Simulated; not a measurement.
## Electron–phonon scattering in AlPt (P2_13)

How good a conductor is AlPt (P2_13) when only phonons scatter, and how much computing does the answer need?

Method: DFT LDA, scalar-relativistic, plane waves, PAW; PAW set soft_1.

Experimental background.

“Ultrafast Carrier Relaxation and Second Harmonic Generation in a Higher-Fold Weyl Fermionic System PtAl” (2023, arxiv:2310.04717) reports for PtAl, by low-temperature heat capacity (Czochralski-grown single crystal): Sommerfeld coefficient γ (electronic specific heat coefficient) 0.86 mJ/(mol K²).

Report form: the programs' logs are mostly left out.

### 1. The starting structure

Symmetry: P2_13, No. 198, cubic system. Conventional cell: a = 4.879 Å, b = 4.879 Å, c = 4.879 Å, α = 90.00°, β = 90.00°, γ = 90.00°. Nearest to Al lie 7 Pt at 2.60 to 2.63 Å. Pt has 7 Al at 2.60 to 2.63 Å nearest. Farther neighbours are not listed.

### 2. Relaxing cell and atoms

Lattice constant and positions set the bands and the force constants, so the cell is relaxed first.

The input, input.yaml:

```yaml
crystal:
  lattice:
    - [4.87893207, 0.0, 0.0]
    - [0.0, 4.87893207, 0.0]
    - [0.0, 0.0, 4.87893207]
  atoms:
    - { symbol: Al, position: [0.8440321, 0.8440321, 0.8440321] }
    - { symbol: Al, position: [0.6559679, 0.1559679, 0.3440321] }
    - { symbol: Al, position: [0.3440321, 0.6559679, 0.1559679] }
    - { symbol: Al, position: [0.1559679, 0.3440321, 0.6559679] }
    - { symbol: Pt, position: [0.15506306, 0.15506306, 0.15506306] }
    - { symbol: Pt, position: [0.34493694, 0.84493694, 0.65506306] }
    - { symbol: Pt, position: [0.65506306, 0.34493694, 0.84493694] }
    - { symbol: Pt, position: [0.84493694, 0.65506306, 0.34493694] }
kpoints:
  mp_grid: { grid: [6, 6, 6] }
hamiltonian:
  xc: lda
  pseudopotentials: { kind: paw, paw: { folder: soft_1 }, xc_functional: pbe }
scf:
  occupations: { method: gaussian, width: 0.1 }
output:
  forces: true
  stress: true
  eigenvalues: true
relax:
  adjacent_minimum: "off"
  f_tol: 0.005
  max_steps: 80
  cell: { stress_tol: 0.05 }
```

Command:

```bash
dft run input.yaml --threads 8 --pin off --max-ram 20480MiB --backend cpu --events-out ev --progress --plain --runs-dir out
```

It took 9.1 s on 8 threads of Arm Neoverse V2, shared host; peak memory 0.59 GiB.

Step by step:

```
step  energy less that of the first step (eV)  largest force component (eV/Å)  pressure (GPa)  volume (Å³)
   1                                   0.0000                          0.0176           -5.58       116.14
   2                                  -0.0349                          0.0008            3.92       110.97
   3                                  -0.0581                          0.0060           -0.19       113.04
   4                                  -0.0582                          0.0035           -0.04       112.96
  5*                                  -0.0575                          0.0035           -0.04       112.96
```

Relaxation steps marked * repeat the geometry before them on a plane-wave basis chosen anew for their cell, so energy and pressure can jump there.

The run keeps the 12 symmetry operations that it works with, so distortions that break them were not tested.

```
conventional cell, symmetrised  before  after  change
                         a (Å)   4.879  4.834  -0.9 %
                         b (Å)   4.879  4.834  -0.9 %
                         c (Å)   4.879  4.834  -0.9 %
              volume (Å³/atom)   14.52  14.12  -2.7 %
```

This step gave:

```yaml
pressure: -0.03797 GPa
volume_per_atom: 14.12 Å³/atom
metallic_on_mesh: yes
gap_on_the_k_mesh: 0 eV
```

The largest force is now 0.0035 eV/Å and the largest stress component 0.038 GPa.

### 3. Relaxing tightly for phonons

Phonons are second derivatives about the minimum, so the remaining forces must be small: the thresholds are tightened.

The input, input.yaml:

```yaml
crystal:
  lattice:
    - [4.8340591091, 0.0, 0.0]
    - [0.0, 4.8340591091, 0.0]
    - [0.0, 0.0, 4.8340591091]
  atoms:
    - { symbol: Al, position: [0.8440245604, 0.8440245604, 0.8440245604] }
    - { symbol: Al, position: [0.6559754396, 0.1559754396, 0.3440245604] }
    - { symbol: Al, position: [0.3440245604, 0.6559754396, 0.1559754396] }
    - { symbol: Al, position: [0.1559754396, 0.3440245604, 0.6559754396] }
    - { symbol: Pt, position: [0.1543708508, 0.1543708508, 0.1543708508] }
    - { symbol: Pt, position: [0.3456291492, 0.8456291492, 0.6543708508] }
    - { symbol: Pt, position: [0.6543708508, 0.3456291492, 0.8456291492] }
    - { symbol: Pt, position: [0.8456291492, 0.6543708508, 0.3456291492] }
kpoints:
  mp_grid: { grid: [6, 6, 6] }
hamiltonian:
  xc: lda
  pseudopotentials: { kind: paw, paw: { folder: soft_1 }, xc_functional: pbe }
scf:
  occupations: { method: methfessel_paxton, width: 0.2 }
output:
  forces: true
  stress: true
  eigenvalues: true
relax:
  adjacent_minimum: "off"
  f_tol: 0.001
  max_steps: 60
  cell: { stress_tol: 0.01 }
```

Run time: 6.4 s. Hardware: 8 threads; peak memory 0.58 GiB.

Little changed from the start: no atom moved by 0.005 Å and no cell edge by 0.1 %.

Numbers from this step:

* pressure: 0.008710 GPa

The largest force is now 6.4e-4 eV/Å and the largest stress component 0.0087 GPa, small enough for phonons.

### 4. Phonons by linear response: q 2×2×2, k 4×4×4

Before any scattering is computed, the phonons show whether the structure is a minimum.

The input, input.yaml:

```yaml
crystal:
  lattice:
    - [4.8336331376, 0.0, 0.0]
    - [0.0, 4.8336331376, 0.0]
    - [0.0, 0.0, 4.8336331376]
  atoms:
    - { symbol: Al, position: [0.8440375876, 0.8440375876, 0.8440375876] }
    - { symbol: Al, position: [0.6559624124, 0.1559624124, 0.3440375876] }
    - { symbol: Al, position: [0.3440375876, 0.6559624124, 0.1559624124] }
    - { symbol: Al, position: [0.1559624124, 0.3440375876, 0.6559624124] }
    - { symbol: Pt, position: [0.1544469818, 0.1544469818, 0.1544469818] }
    - { symbol: Pt, position: [0.3455530182, 0.8455530182, 0.6544469818] }
    - { symbol: Pt, position: [0.6544469818, 0.3455530182, 0.8455530182] }
    - { symbol: Pt, position: [0.8455530182, 0.6544469818, 0.3455530182] }
kpoints:
  mp_grid: { grid: [4, 4, 4] }
hamiltonian:
  xc: lda
  pseudopotentials: { kind: paw, paw: { folder: soft_1 }, xc_functional: pbe }
scf:
  occupations: { method: methfessel_paxton, width: 0.2 }
output:
  eigenvalues: true
phonons:
  method: dfpt
  qmesh: [2, 2, 2]
  temperatures: { t_max: 1000, t_step: 50 }
  qpath:
    path:
      - [[0.0, 0.0, 0.0], [0.0, 0.5, 0.0], [0.5, 0.5, 0.0], [0.0, 0.0, 0.0], [0.5, 0.5, 0.5], [0.0, 0.5, 0.0]]
      - [[0.5, 0.5, 0.5], [0.5, 0.5, 0.0], [0.5, 0.0, 0.0]]
    npoints: 10
```

Run time: 63 s. Hardware: 8 threads; peak memory 1.1 GiB.

Numbers from this step:

```yaml
zero_point_energy: 0.3025 eV/cell
share_of_imaginary_modes_in_the_plain_interpolation_between_solved_wavevectors: 0
highest_frequency_solved_or_plainly_interpolated: 383.3 cm⁻¹
debye_temperature_second_moment: 427 K
```

Solved on the 2×2×2 mesh alone; all other wavevectors are interpolated. The phonon branches at the labelled points (cm⁻¹):

```
    point  branch 1  branch 2  branch 3  branch 4  branch 21  branch 22  branch 23  branch 24
        Γ         0         0         0        99        309        348        348        348
  halfway        37        41        71        95        320        332        351        366
        X        69        69        76        76        326        326        365        365
  halfway        77        77        79        79        332        332        369        369
        M        80        80        92        92        333        333        376        376
  halfway        52        55        90        92        328        333        353        372
        Γ         0         0         0        99        309        348        348        348
  halfway        62        62        88        96        331        340        357        378
        R        88        88        88        88        376        376        376        376
  halfway        77        77        84        84        341        341        376        376
        X        69        69        76        76        326        326        365        365
jump to R        88        88        88        88        376        376        376        376
  halfway        82        82        90        90        352        352        381        381
        M        80        80        92        92        333        333        376        376
  halfway        72        72        84        84        330        330        370        370
       X1        69        69        76        76        326        326        365        365
```

Among the solved wavevectors the lowest mode, translations apart, is 69.3 cm⁻¹, so these are real on this k mesh.

(Part 1 of 3 ends here.)

[Logs are printed without paths, hosts, clocks, repeated set-up lines and the standing remarks that a program may print on its own settings, such as how far it seeks lower states.]

[Hosts, paths, dates, database ids (printed as entryN), source tags and the programs' standing remarks are cut or masked in the printed files.]
